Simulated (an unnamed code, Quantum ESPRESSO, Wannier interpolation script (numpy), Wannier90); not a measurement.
# Spin Hall response of SnSb, part 2 of 2

Aim: the intrinsic spin Hall conductivity of SnSb and its change with filling.

Quantum ESPRESSO and Wannier90; PBE, plane waves, spinors with spin–orbit coupling; Wannier interpolation.

So far. Step 2 (The state with spin–orbit coupling): The run, held to time reversal, converged; its Fermi energy lies at 10.34 eV on this program's zero.

## Step 7: Check of the interpolation

Level of this step: PBE plane-wave DFT on spinors with spin-orbit coupling, PseudoDojo norm-conserving fully relativistic potentials; Wannier interpolation (Wannier90).

Before any sum the model is held against the path.

w.win reads:

```
(the same file with)
geninterp = true
```

On the command line:

```sh
> OMP_NUM_THREADS=1 postw90.x w > geninterp.out
```

The program printed:

```text
[excerpt: banners, tables of k-points and intermediate centres left out]
                                    SYSTEM
                                    ------
                              Lattice Vectors (Ang)
                    a_1     3.099846   0.000000   0.000000
                    a_2     0.000000   3.099846   0.000000
                    a_3     0.000000   0.000000   6.062157
                   Unit Cell Volume:      58.25156  (Ang^3)
                        Reciprocal-Space Vectors (Ang^-1)
                    b_1     2.026934   0.000000   0.000000
                    b_2     0.000000   2.026934   0.000000
                    b_3     0.000000   0.000000   1.036460
 *----------------------------------------------------------------------------*
 |   Site       Fractional Coordinate          Cartesian Coordinate (Ang)     |
 +----------------------------------------------------------------------------+
 | sn   1   0.00000   0.00000   0.00000   |    0.00000   0.00000   0.00000    |
 | sb   1   0.00000   0.00000   0.50000   |    0.00000   0.00000   3.03108    |
 *----------------------------------------------------------------------------*
 *-------------------------------- POSTW90 -----------------------------------*
 |  Number of Wannier Functions               :                16             |
 |  Number of electrons per state             :                 1             |
 |  Scissor shift applied to conduction bands :             0.000             |
 |  Number of valence bands                   :       not defined             |
 |  Fermi energy (eV)                         :             0.000             |
 |  Output verbosity (1=low, 5=high)          :                 1             |
 |  Timing Level (1=low, 5=high)              :                 1             |
[... cut ...]
 *----------------------------------------------------------------------------*
 *----------------------------------------------------------------------------*
 *------------------------Generic Band Interpolation--------------------------*
 |  Compute Properties at given k-points      :                 T             |
 |  Calculate band gradients                  :                 F             |
 |  Write data into a single file             :                 T             |
 *----------------------------------------------------------------------------*
 *---------------------------------- K-MESH ----------------------------------*
 +----------------------------------------------------------------------------+
 |                    Distance to Nearest-Neighbour Shells                    |
 |                    ------------------------------------                    |
 |          Shell             Distance (Ang^-1)          Multiplicity         |
 |          -----             -----------------          ------------         |
 +----------------------------------------------------------------------------+
 | The b-vectors are chosen automatically                                     |
 | The following shells are used:                       1,  2                 |
 +----------------------------------------------------------------------------+
 |                        Shell   # Nearest-Neighbours                        |
 |                        -----   --------------------                        |
 |                          1               2                                 |
 |                          2               4                                 |
 +----------------------------------------------------------------------------+
 | Completeness relation is fully satisfied [Eq. (B1), PRB 56, 12847 (1997)]  |
 +----------------------------------------------------------------------------+
 |                  b_k Vectors (Ang^-1) and Weights (Ang^2)                  |
 |                  ----------------------------------------                  |
 |            No.         b_k(x)      b_k(y)      b_k(z)        w_b           |
 |            ---        --------------------------------     --------        |
 +----------------------------------------------------------------------------+
 |                           b_k Directions (Ang^-1)                          |
 |                           -----------------------                          |
 |            No.           x           y           z                         |
 |            ---        --------------------------------                     |
 +----------------------------------------------------------------------------+
 Reading restart information from file w.chk :
 written on   at 22:41:10 ... done
 *---------------------------------------------------------------------------*
 |                      Generic Band Interpolation routines                  |
 *---------------------------------------------------------------------------*
 |                                All done.                                  |
 *---------------------------------------------------------------------------*
 *===========================================================================*
 *===========================================================================*
 All done: postw90 exiting
```

Wannier model against the run's bands. Electronic bands along the path, in eV, zero at the Fermi level; # counts the bands kept:

```csv
point,#5,#6,#7,#8,#9,#10,#11,#12
Γ,3.38,3.38,4.10,4.10,4.92,4.92,6.57,6.57
halfway,-1.74,-1.74,1.34,1.34,4.58,4.58,5.81,5.81
X,-3.21,-3.21,-2.23,-2.23,1.82,1.82,5.73,5.73
halfway,-2.31,-2.31,-1.52,-1.52,0.50,0.50,5.23,5.23
M,-2.28,-2.28,-1.88,-1.88,-1.44,-1.44,-1.01,-1.01
halfway,-1.18,-1.18,-0.51,-0.51,1.89,1.89,3.12,3.12
Γ,3.38,3.38,4.10,4.10,4.92,4.92,6.57,6.57
halfway,2.41,2.41,3.72,3.72,4.28,4.28,6.16,6.16
Z,-0.81,-0.81,3.85,3.85,4.50,4.50,5.72,5.72
halfway,-0.72,-0.72,0.14,0.14,0.44,0.44,5.07,5.07
R,-3.30,-3.30,0.89,0.89,1.58,1.58,6.57,6.57
```

The same for DFT:

```csv
point,#5,#6,#7,#8,#9,#10,#11,#12
Γ,3.38,3.38,4.10,4.10,4.92,4.92,6.57,6.57
X,-3.10,-3.10,-2.52,-2.52,2.54,2.54,5.76,5.76
M,-2.10,-2.10,-1.19,-1.19,-0.46,-0.46,-0.19,-0.19
Γ,3.38,3.38,4.10,4.10,4.92,4.92,6.57,6.57
Z,-0.68,-0.68,3.86,3.86,4.51,4.51,5.73,5.73
R,-3.67,-3.67,1.04,1.04,1.81,1.81,5.77,5.77
```

This step gave:

* miss along the path near the Fermi energy, r.m.s.: 0.2313 eV
* miss along the path near the Fermi energy, largest: 0.8541 eV

## Step 8: Berry-phase sums

Now the model is summed over the zone. Several meshes show the convergence; the finer ones use the symmetry of the state to skip equivalent points.

A script takes Wannier90's subspace and gauge as they are, with no iterations of its own, and reads the exact spin matrices. Pairs of states closer than 0.02 eV are damped in the spin and orbital sums (the key broadening serves the optics alone). Meshes are rounded to multiples of the Wannier mesh, and the results are averaged over the point group, which imposes its zeros and equalities. 

berry.in reads:

```
seed = w
model = wannier90
reduce_mesh = true
fermi_energy = 10.34327
temperature = 300
threads = 2
electrons = 9
meshes = 30 30 18  65 65 39  95 95 57
outer_window = -1.71 19.28
frozen_window = -1.71 13.29
broadening = 0.05
```

On the command line:

```sh
> python berry.py berry.in
```

The program printed:

```text
Wannier interpolation of Berry-phase quantities

 bands 26, functions 16, k-points 75 (5 5 3), neighbours 6
 states in the outer window: 16 to 24; frozen: 6 to 14
 subspace: Omega_I = 28.3152 A^2 [...]; least singular value of the projections 6.05e-03; [...]; share on the trial orbitals 0.9818
 total spread 44.4324 A^2
   n      centre (A)                     spread (A^2)
   1    0.0000    0.0000    0.0000     1.7908
   2    0.0000    0.0000    0.0000     1.7908
   3    0.0000    0.0000    0.0000     2.8544
   4    0.0000    0.0000    0.0000     2.8544
   5    0.0000   -0.1033    0.0000     4.1912
   6    0.0000   -0.1033    0.0000     4.1912
[...]
sums are averaged over 32 operations of the point group (16 with time reversal)
 Fermi level of the model for 9 electrons at 300 K: 10.1846 eV (-159 meV from the typed one)
 model ready after 3 s

 anomalous Hall conductivity at the Fermi level (S/cm)
   mesh            T = 0: yz          zx          xy    |  T: yz          zx          xy       seconds   points summed
   30   30   18          0.0         0.0         0.0  |         0.0         0.0         0.0       5.0     16200
   65   65   39          0.0         0.0         0.0  |         0.0         0.0         0.0       4.5     14700
   95   95   57          0.0         0.0         0.0  |         0.0         0.0         0.0      12.3     41250
 mesh 30 30 18: spin Hall z:xy x:yz y:zx    -339.4    -220.9    -226.3; orbital    -916.4   -1037.3   -1133.0; Nernst   0.000   0.000   0.000
 mesh 65 65 39: spin Hall z:xy x:yz y:zx    -363.5    -236.8    -252.5; orbital   -1037.6   -1014.0   -1223.0; Nernst   0.000   0.000   0.000
 mesh 95 95 57: spin Hall z:xy x:yz y:zx    -359.0    -231.1    -241.2; orbital   -1010.6   -1019.6   -1193.6; Nernst   0.000   0.000   0.000
 largest part removed by the averaging on the shifted mesh 30 30 18 (noise of model and mesh): ahc 0, shc 44, ohc 62

 at the Fermi level, T = 300 K: states below 9.002, density of states 1.139 /eV a cell
[...]
plasma energies xx yy zz (eV):   10.510   10.510    8.967
[...]
spin Hall conductivity ((hbar/e) S/cm); rows current, columns field
   x         0.0        0.0        0.0
             0.0        0.0     -231.1
             0.0      241.2        0.0
   y         0.0        0.0      231.1
             0.0        0.0        0.0
          -241.2        0.0        0.0
   z         0.0     -359.0        0.0
           359.0        0.0        0.0
             0.0        0.0        0.0
 orbital (atom-centred) Hall conductivity ((hbar/e) S/cm); rows current, columns field
   x         0.0        0.0        0.0
             0.0        0.0    -1019.6
             0.0     1193.6        0.0
   y         0.0        0.0     1019.6
             0.0        0.0        0.0
         -1193.6        0.0        0.0
   z         0.0    -1010.6        0.0
          1010.6        0.0        0.0
             0.0        0.0        0.0
[...]
done after 24 s
```

It took 25 s on 2 threads; peak memory 0.12 GiB.

The model misses the run's bands near the Fermi energy by more than 50 meV r.m.s. or 400 meV, so its sums are not taken as properties.

Read from the output:

```
least singular value of the projections            : 0.006046
miss along the path near the Fermi energy, r.m.s.  : 0.2313 eV
miss along the path near the Fermi energy, largest : 0.8541 eV
```

## Step 9: Spin Hall conductivity by postw90

postw90 gives one component by its own formula, as a check of size and sign.

w.win reads:

```
(the same file with)
berry = true
berry_task = shc
shc_method = qiao
berry_kmesh = 30 30 18
shc_alpha = 1
shc_beta = 2
shc_gamma = 3
kubo_adpt_smr = false
kubo_smr_fixed_en_width = 0.1
fermi_energy_min = 9.3433
fermi_energy_max = 11.3433
fermi_energy_step = 0.1
```

On the command line:

```sh
> OMP_NUM_THREADS=1 mpirun -n 2 postw90.x w > shc.out
```

The program printed:

```text
[excerpt: banners, tables of k-points and intermediate centres left out]
                                    SYSTEM
                                    ------
                              Lattice Vectors (Ang)
                    a_1     3.099846   0.000000   0.000000
                    a_2     0.000000   3.099846   0.000000
                    a_3     0.000000   0.000000   6.062157
                   Unit Cell Volume:      58.25156  (Ang^3)
                        Reciprocal-Space Vectors (Ang^-1)
                    b_1     2.026934   0.000000   0.000000
                    b_2     0.000000   2.026934   0.000000
                    b_3     0.000000   0.000000   1.036460
 *----------------------------------------------------------------------------*
 |   Site       Fractional Coordinate          Cartesian Coordinate (Ang)     |
 +----------------------------------------------------------------------------+
 | sn   1   0.00000   0.00000   0.00000   |    0.00000   0.00000   0.00000    |
 | sb   1   0.00000   0.00000   0.50000   |    0.00000   0.00000   3.03108    |
 *----------------------------------------------------------------------------*
 *-------------------------------- POSTW90 -----------------------------------*
 |  Number of Wannier Functions               :                16             |
 |  Number of electrons per state             :                 1             |
 |  Scissor shift applied to conduction bands :             0.000             |
 |  Number of valence bands                   :       not defined             |
 |  Fermi energy     :      21 steps from    9.343 to   11.343 eV             |
 |  Output verbosity (1=low, 5=high)          :                 1             |
 |  Timing Level (1=low, 5=high)              :                 1             |
[... cut ...]
 +----------------------------------------------------------------------------+
 | Completeness relation is fully satisfied [Eq. (B1), PRB 56, 12847 (1997)]  |
 +----------------------------------------------------------------------------+
 |                  b_k Vectors (Ang^-1) and Weights (Ang^2)                  |
 |                  ----------------------------------------                  |
 |            No.         b_k(x)      b_k(y)      b_k(z)        w_b           |
 |            ---        --------------------------------     --------        |
 +----------------------------------------------------------------------------+
 |                           b_k Directions (Ang^-1)                          |
 |                           -----------------------                          |
 |            No.           x           y           z                         |
 |            ---        --------------------------------                     |
 +----------------------------------------------------------------------------+
 Reading restart information from file w.chk :
 written on   at 22:41:10 ... done
 Reading overlaps from w.mmn in get_AA_R
 Reading spin matrices from w.spn in get_SS_R : Created
 Reading spin matrices from w.spn in get_SHC_R : Created
 Reading overlaps from w.mmn in get_SHC_R
 Properties calculated in module  b e r r y
   * Spin Hall Conductivity
     Qiao's SHC (Phys.Rev.B 98.214402)
     Fermi energy scan
 Calculation started
   k-points       wall      diff
 Interpolation grid: 30 30 18
 Using fixed smearing
       fixed smearing width    0.100 eV
 Output data files related to Spin Hall conductivity:
   * w-shc-fermiscan.dat
 All done: postw90 exiting
```

T = 0 K, mesh [30, 30, 18]. The spin Hall conductivity, z:xy by shift of the Fermi energy, zero at the Fermi energy typed for the model:

```csv
shift of the Fermi energy (eV),"spin Hall conductivity, z:xy ((hbar/e) S/cm)"
-1.000,-32.6
-0.900,-76.3
-0.800,12.3
-0.700,-87.4
-0.600,-240
-0.500,-321
-0.400,-281
-0.300,-386
-0.200,-384
-0.100,-320
0.000,-238
0.100,-378
0.200,-260
0.300,-348
0.400,-309
0.500,-275
0.600,-262
0.700,-220
0.800,-199
0.900,-220
1.000,-265
```

The scan is centred on the Fermi energy typed for the model. At zero temperature and on this coarse mesh it is a rough check.

## Step 10: What came out

```yaml
hall_conductivities: none obtained
```

No Hall value is taken from this chain: the model missed its limits, as told above.

[Logs and program files are shortened in this print: banners, set-up blocks, solver, clock and traceback lines can be left out without a mark of their own.]

[Logs are printed without paths, hosts, clocks, repeated set-up lines and the standing remarks that a program may print on its own settings, such as how far it seeks lower states.]

[Hosts, paths, dates, database ids (printed as entryN), source tags and the programs' standing remarks are cut or masked in the printed files.]

[Where a cell is said to come from a database of computed structures, the database is the Materials Project.]

[Lattice constants of own cells that a recipe calls measured were typed without a cited source.]

[This study's Quantum ESPRESSO runs used version 7.5.]
